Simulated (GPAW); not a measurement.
# HfC: optical spectrum from first principles

Aim: the dielectric function of HfC, and the optical constants that follow from it. The cell comes from an older database entry, whose edges can differ from later determinations, mostly by under a per cent.

Method: DFT, LDA, plane-wave PAW (GPAW data sets), scalar-relativistic, RPA, optical limit, in GPAW 26.7.0.

This is a report of a sequence of runs, with most program output left out.

The database entry behind the starting cell differs from later determinations by our own check (about 0.2 % long), so it need not match the best structure at ambient conditions.

## Step 1: Starting point

It takes space group Fm-3m (No. 225, cubic). The conventional cell has a = 4.650 Å, b = 4.650 Å, c = 4.650 Å, α = 90.00°, β = 90.00°, γ = 90.00°. Nearest to Hf lie 6 C at 2.33 Å. C has 6 Hf at 2.33 Å nearest. Farther neighbours are not listed.

## Step 2: Ground state

The self-consistent density comes first; it also tells whether there is a gap, which decides the occupations and the need for a Drude term.

This step: DFT, LDA, plane-wave PAW (GPAW data sets), scalar-relativistic, ground state (GPAW 26.7.0).

Contents of gs.py:

```python
from ase import Atoms
from ase.dft.bandgap import bandgap
from gpaw import GPAW, PW, FermiDirac

atoms = Atoms(['Hf', 'C'],
              cell=[[0.000000000000, 2.325000000000, 2.325000000000],
                    [2.325000000000, 0.000000000000, 2.325000000000],
                    [2.325000000000, 2.325000000000, 0.000000000000]],
              scaled_positions=[[0.500000000000, 0.500000000000, 0.500000000000],
                                [0.000000000000, 0.000000000000, 0.000000000000]],
              pbc=[True, True, True])
atoms.calc = GPAW(mode=PW(500), xc='LDA', kpts={'size': (8, 8, 8), 'gamma': True},
                  occupations=FermiDirac(0.05), maxiter=150, txt='gs.txt')
print('energy (eV)', atoms.get_potential_energy())
print('Fermi level (eV)', atoms.calc.get_fermi_level())
print('valence electrons', atoms.calc.get_number_of_electrons())
print('gap (eV)', bandgap(atoms.calc, output=None)[0])
print('direct gap (eV)', bandgap(atoms.calc, direct=True, output=None)[0])
atoms.calc.write('gs.gpw')
```

Launch:

```sh
$ OMP_NUM_THREADS=1 python gs.py
```

The job ended after 5.9 s (1 thread of Arm Neoverse V2, shared host; peak memory 0.13 GiB).

Read-outs, printed or worked out from the files:

```
energy       : -20.45 eV
Fermi energy : 10.58 eV
electrons    : 16
```

There are states at the Fermi level within the smearing, so the occupations stay smeared and the carriers get a Drude term.

## Step 3: Bands for the response

At the fixed density, many empty bands are solved on the mesh of the response, since the spectrum sums over them.

This step: DFT, LDA, plane-wave PAW (GPAW data sets), scalar-relativistic, bands at fixed density (GPAW 26.7.0).

Contents of nscf.py:

```python
from ase.dft.bandgap import bandgap
from gpaw import GPAW, FermiDirac

calc = GPAW('gs.gpw').fixed_density(kpts={'size': (13, 13, 13), 'gamma': True}, nbands=35, convergence={'bands': 29},
                                    occupations=FermiDirac(0.05), txt='nscf.txt')
print('gap (eV)', bandgap(calc, output=None)[0])
print('direct gap (eV)', bandgap(calc, direct=True, output=None)[0])
print('top band over the Fermi level (eV)', min(calc.get_eigenvalues(kpt=k)[28] for k in range(len(calc.get_ibz_k_points()))) - calc.get_fermi_level())
calc.write('full.gpw', mode='all')
```

Launch:

```sh
$ OMP_NUM_THREADS=1 python nscf.py
```

Wall time 32 s (1 thread); peak memory 0.18 GiB.

## Step 4: Dielectric function, RPA

Local fields let the induced charge screen the field inside the cell, which as a rule lowers ε, most along directions where the density is uneven.

This step: DFT, LDA, plane-wave PAW (GPAW data sets), scalar-relativistic, RPA, optical limit (GPAW 26.7.0).

Contents of df.py:

```python
from gpaw.response.df import DielectricFunction

df = DielectricFunction('full.gpw', frequencies={'type': 'nonlinear', 'domega0': 0.03, 'omega2': 8},
                        ecut=50,
                        eta=0.15,
                        nbands=29,
                        rate=0.05,
                        txt='df.txt')
for direction in ['x']:
    df.get_dielectric_function(xc='RPA', direction=direction, filename=f'df_{direction}.csv')
```

Launch:

```sh
$ OMP_NUM_THREADS=1 python df.py
```

Elapsed: 7.8 s, on 1 thread; peak memory 0.22 GiB.

The Im ε, E ∥ x has structure finer than the step of the table below, so its rows give means over 0.5 eV, whole bins alone (the curve runs from 0.305 to 14.0 eV). Peaks (eV: height): 0.43: 73.5.

Sum at mesh points, not converged in k. The Im ε, E ∥ x by photon energy; means over each step:

| photon energy (eV) | Im ε, E ∥ x |
| --- | --- |
| 1.0 | 20.7 |
| 1.5 | 18.6 |
| 2.0 | 11.6 |
| 2.5 | 10.8 |
| 3.0 | 10.3 |
| 3.5 | 8.31 |
| 4.0 | 7.31 |
| 4.5 | 8.74 |
| 5.0 | 7.15 |
| 5.5 | 7.44 |
| 6.0 | 7.41 |
| 6.5 | 6.34 |
| 7.0 | 7.21 |
| 7.5 | 6.56 |
| 8.0 | 5.84 |
| 8.5 | 6.20 |
| 9.0 | 6.09 |
| 9.5 | 5.35 |
| 10.0 | 4.88 |
| 10.5 | 4.45 |
| 11.0 | 5.16 |
| 11.5 | 4.44 |
| 12.0 | 2.58 |
| 12.5 | 2.11 |
| 13.0 | 1.59 |
| 13.5 | 1.31 |

Values under 1 per cm are given as 1; sum at mesh points, not converged in k. Absorption coefficient, E ∥ x against photon energy:

| photon energy (eV) | absorption coefficient, E ∥ x (1/cm) |
| --- | --- |
| 0.492 | 2.8e5 |
| 1.010 | 2.9e5 |
| 1.486 | 4.5e5 |
| 1.985 | 4.5e5 |
| 2.508 | 4.9e5 |
| 3.018 | 6.0e5 |
| 3.510 | 6.1e5 |
| 3.980 | 5.7e5 |
| 4.516 | 7.9e5 |
| 4.981 | 7.7e5 |
| 5.515 | 9.2e5 |
| 6.021 | 1.1e6 |
| 6.494 | 1.0e6 |
| 6.985 | 1.2e6 |
| 7.496 | 1.4e6 |
| 8.026 | 1.4e6 |
| 8.516 | 1.5e6 |
| 9.023 | 1.7e6 |
| 9.483 | 1.7e6 |
| 10.026 | 1.8e6 |
| 10.519 | 1.8e6 |
| 11.029 | 2.0e6 |
| 11.479 | 2.3e6 |
| 12.023 | 2.2e6 |
| 12.504 | 2.1e6 |
| 13.000 | 1.9e6 |
| 13.512 | 1.7e6 |

The loss function −Im 1/ε at q → 0, E ∥ x has structure finer than the step of the table below, so its rows give means over 0.5 eV, whole bins alone (the curve runs from 0.305 to 14.0 eV). Peaks (eV: height): 10.66: 0.242.

Sum at mesh points, not converged in k. The loss function −Im 1/ε at q → 0, E ∥ x by energy loss; means over each step:

| energy loss (eV) | loss function −Im 1/ε at q → 0, E ∥ x |
| --- | --- |
| 1.0 | 0.0477 |
| 1.5 | 0.0520 |
| 2.0 | 0.0814 |
| 2.5 | 0.0780 |
| 3.0 | 0.0900 |
| 3.5 | 0.110 |
| 4.0 | 0.105 |
| 4.5 | 0.102 |
| 5.0 | 0.128 |
| 5.5 | 0.117 |
| 6.0 | 0.132 |
| 6.5 | 0.145 |
| 7.0 | 0.132 |
| 7.5 | 0.153 |
| 8.0 | 0.170 |
| 8.5 | 0.160 |
| 9.0 | 0.163 |
| 9.5 | 0.183 |
| 10.0 | 0.196 |
| 10.5 | 0.212 |
| 11.0 | 0.187 |
| 11.5 | 0.158 |
| 12.0 | 0.180 |
| 12.5 | 0.236 |
| 13.0 | 0.287 |
| 13.5 | 0.390 |

The Im ε, E ∥ x has structure finer than the step of the table below, so its rows give means over 0.25 eV, whole bins alone (the curve runs from 0.305 to 14.0 eV). Peaks (eV: height): without local fields 0.429: 73.8; with local fields 0.429: 73.5.

Sum at mesh points, not converged in k. Im ε, E ∥ x against photon energy; means over each step:

| photon energy (eV) | without local fields | with local fields |
| --- | --- | --- |
| 0.50 | 66.7 | 66.4 |
| 0.75 | 35.0 | 34.8 |
| 1.00 | 18.3 | 18.2 |
| 1.25 | 18.4 | 18.3 |
| 1.50 | 19.9 | 19.8 |
| 1.75 | 14.0 | 14.0 |
| 2.00 | 11.9 | 11.9 |
| 2.25 | 10.2 | 10.1 |
| 2.50 | 11.0 | 10.9 |
| 2.75 | 11.1 | 11.0 |
| 3.00 | 10.3 | 10.3 |
| 3.25 | 9.13 | 9.13 |
| 3.50 | 8.31 | 8.29 |
| 3.75 | 7.32 | 7.26 |
| 4.00 | 7.14 | 7.10 |
| 4.25 | 8.68 | 8.65 |
| 4.50 | 8.67 | 8.60 |
| 4.75 | 8.31 | 8.25 |
| 5.00 | 6.91 | 6.89 |
| 5.25 | 6.84 | 6.80 |
| 5.50 | 7.71 | 7.66 |
| 5.75 | 7.91 | 7.89 |
| 6.00 | 7.63 | 7.62 |
| 6.25 | 6.22 | 6.19 |
| 6.50 | 6.39 | 6.38 |
| 6.75 | 6.74 | 6.74 |
| 7.00 | 7.38 | 7.38 |
| 7.25 | 7.27 | 7.27 |
| 7.50 | 6.56 | 6.58 |
| 7.75 | 5.86 | 5.89 |
| 8.00 | 5.84 | 5.88 |
| 8.25 | 5.64 | 5.70 |
| 8.50 | 6.16 | 6.25 |
| 8.75 | 6.31 | 6.43 |
| 9.00 | 6.02 | 6.16 |
| 9.25 | 5.51 | 5.65 |
| 9.50 | 5.08 | 5.22 |
| 9.75 | 5.24 | 5.39 |
| 10.00 | 4.62 | 4.72 |
| 10.25 | 4.76 | 4.83 |
| 10.50 | 4.33 | 4.37 |
| 10.75 | 4.34 | 4.34 |
| 11.00 | 5.34 | 5.31 |
| 11.25 | 5.27 | 5.21 |
| 11.50 | 4.63 | 4.55 |
| 11.75 | 3.53 | 3.42 |
| 12.00 | 2.66 | 2.54 |
| 12.25 | 2.26 | 2.16 |
| 12.50 | 2.31 | 2.19 |
| 12.75 | 1.89 | 1.78 |
| 13.00 | 1.67 | 1.58 |
| 13.25 | 1.55 | 1.44 |
| 13.50 | 1.39 | 1.28 |
| 13.75 | 1.44 | 1.31 |

The reflectivity at normal incidence, E ∥ x has structure finer than the step of the table below, so its rows give means over 0.25 eV, whole bins alone (the curve runs from 0.305 to 14.0 eV). Peaks (eV: height): 0.556: 70.4, 1.451: 52.2, 7.438: 36.4, 9.888: 38.8, 10.448: 38.8, 12.023: 56.7, 12.668: 52.8.

Sum at mesh points, not converged in k. Reflectivity at normal incidence, E ∥ x against photon energy; means over each step:

photon energy (eV), reflectivity at normal incidence, E ∥ x (%) and a bar from the least value:
```
     0.50       69.8 ##############################
     0.75       65.4 ###########################
     1.00       51.9 #################
     1.25       47.4 #############
     1.50       51.3 ################
     1.75       46.0 ############
     2.00       41.3 #########
     2.25       36.9 #####
     2.50       38.3 #######
     2.75       38.7 #######
     3.00       38.5 #######
     3.25       36.0 #####
     3.50       34.2 ###
     3.75       31.2 #
     4.00       29.9 
     4.25       33.7 ###
     4.50       34.6 ####
     4.75       35.0 ####
     5.00       30.8 #
     5.25       30.1 
     5.50       32.0 ##
     5.75       33.7 ###
     6.00       34.8 ####
     6.25       30.9 #
     6.50       29.6 
     6.75       30.7 #
     7.00       33.3 ###
     7.25       34.7 ####
     7.50       35.4 ####
     7.75       31.9 ##
     8.00       32.2 ##
     8.25       30.5 #
     8.50       32.2 ##
     8.75       34.9 ####
     9.00       36.5 #####
     9.25       36.4 #####
     9.50       35.7 #####
     9.75       36.3 #####
    10.00       37.1 ######
    10.25       35.2 ####
    10.50       37.3 ######
    10.75       32.1 ##
    11.00       36.2 #####
    11.25       43.3 ##########
    11.50       47.5 #############
    11.75       53.7 ##################
    12.00       55.6 ###################
    12.25       50.8 ################
    12.50       50.1 ###############
    12.75       52.1 #################
    13.00       50.4 ################
    13.25       49.1 ###############
    13.50       46.7 #############
    13.75       40.9 ########
```

At chosen wavelengths:

| wavelength (nm) | n | k | R (%) | 1/α |
| --- | --- | --- | --- | --- |
| 1550 | 3.52 | 4.229 | 63.2 | 29 nm |
| 1064 | 3.56 | 2.373 | 46.1 | 36 nm |
| 800 | 3.18 | 2.917 | 51.0 | 22 nm |
| 633 | 2.81 | 2.230 | 42.3 | 23 nm |
| 450 | 2.86 | 1.941 | 38.7 | 18 nm |
| 405 | 2.53 | 1.934 | 37.5 | 17 nm |
| 365 | 2.42 | 1.814 | 35.4 | 16 nm |

In reflection the computed colour is grey: x = 0.318, y = 0.325, luminous reflectivity 38 %.

## Step 5: Outcome

In words: At this level (LDA, RPA) HfC is a metal. The mesh is too coarse to trust the carriers' weight, the reflectivity or the colour to better than tens of per cent. In reflection the computed colour is grey: x = 0.318, y = 0.325, luminous reflectivity 38 %. The carriers' damping of 0.05 eV is typed, not computed; it shapes the response at the lowest energies. Spin-orbit coupling is left out although heavy atoms are present. In this version of GPAW the matrix elements of the optical limit are incomplete, which can lower ε − 1 by up to a tenth where first-row anions or d states rule, and shift it by more in d metals. GPAW's carrier term has the form −ωp²/(ω + i·rate)², which damps like twice the rate and fails at low energy, so the curves leave the lowest energies out. The sum runs over mesh points 0.18 Å⁻¹ apart with no interpolation, so peaks are partly noise of the mesh, and the Drude plasma energy, a sum over the Fermi surface, isn't converged.

[Machine, clock and banner lines and Python warnings are left out of the logs.]

[Logs are printed without paths, hosts, clocks, repeated set-up lines and the standing remarks that a program may print on its own settings, such as how far it seeks lower states.]

[Hosts, paths, dates, database ids (printed as entryN), source tags and the programs' standing remarks are cut or masked in the printed files.]
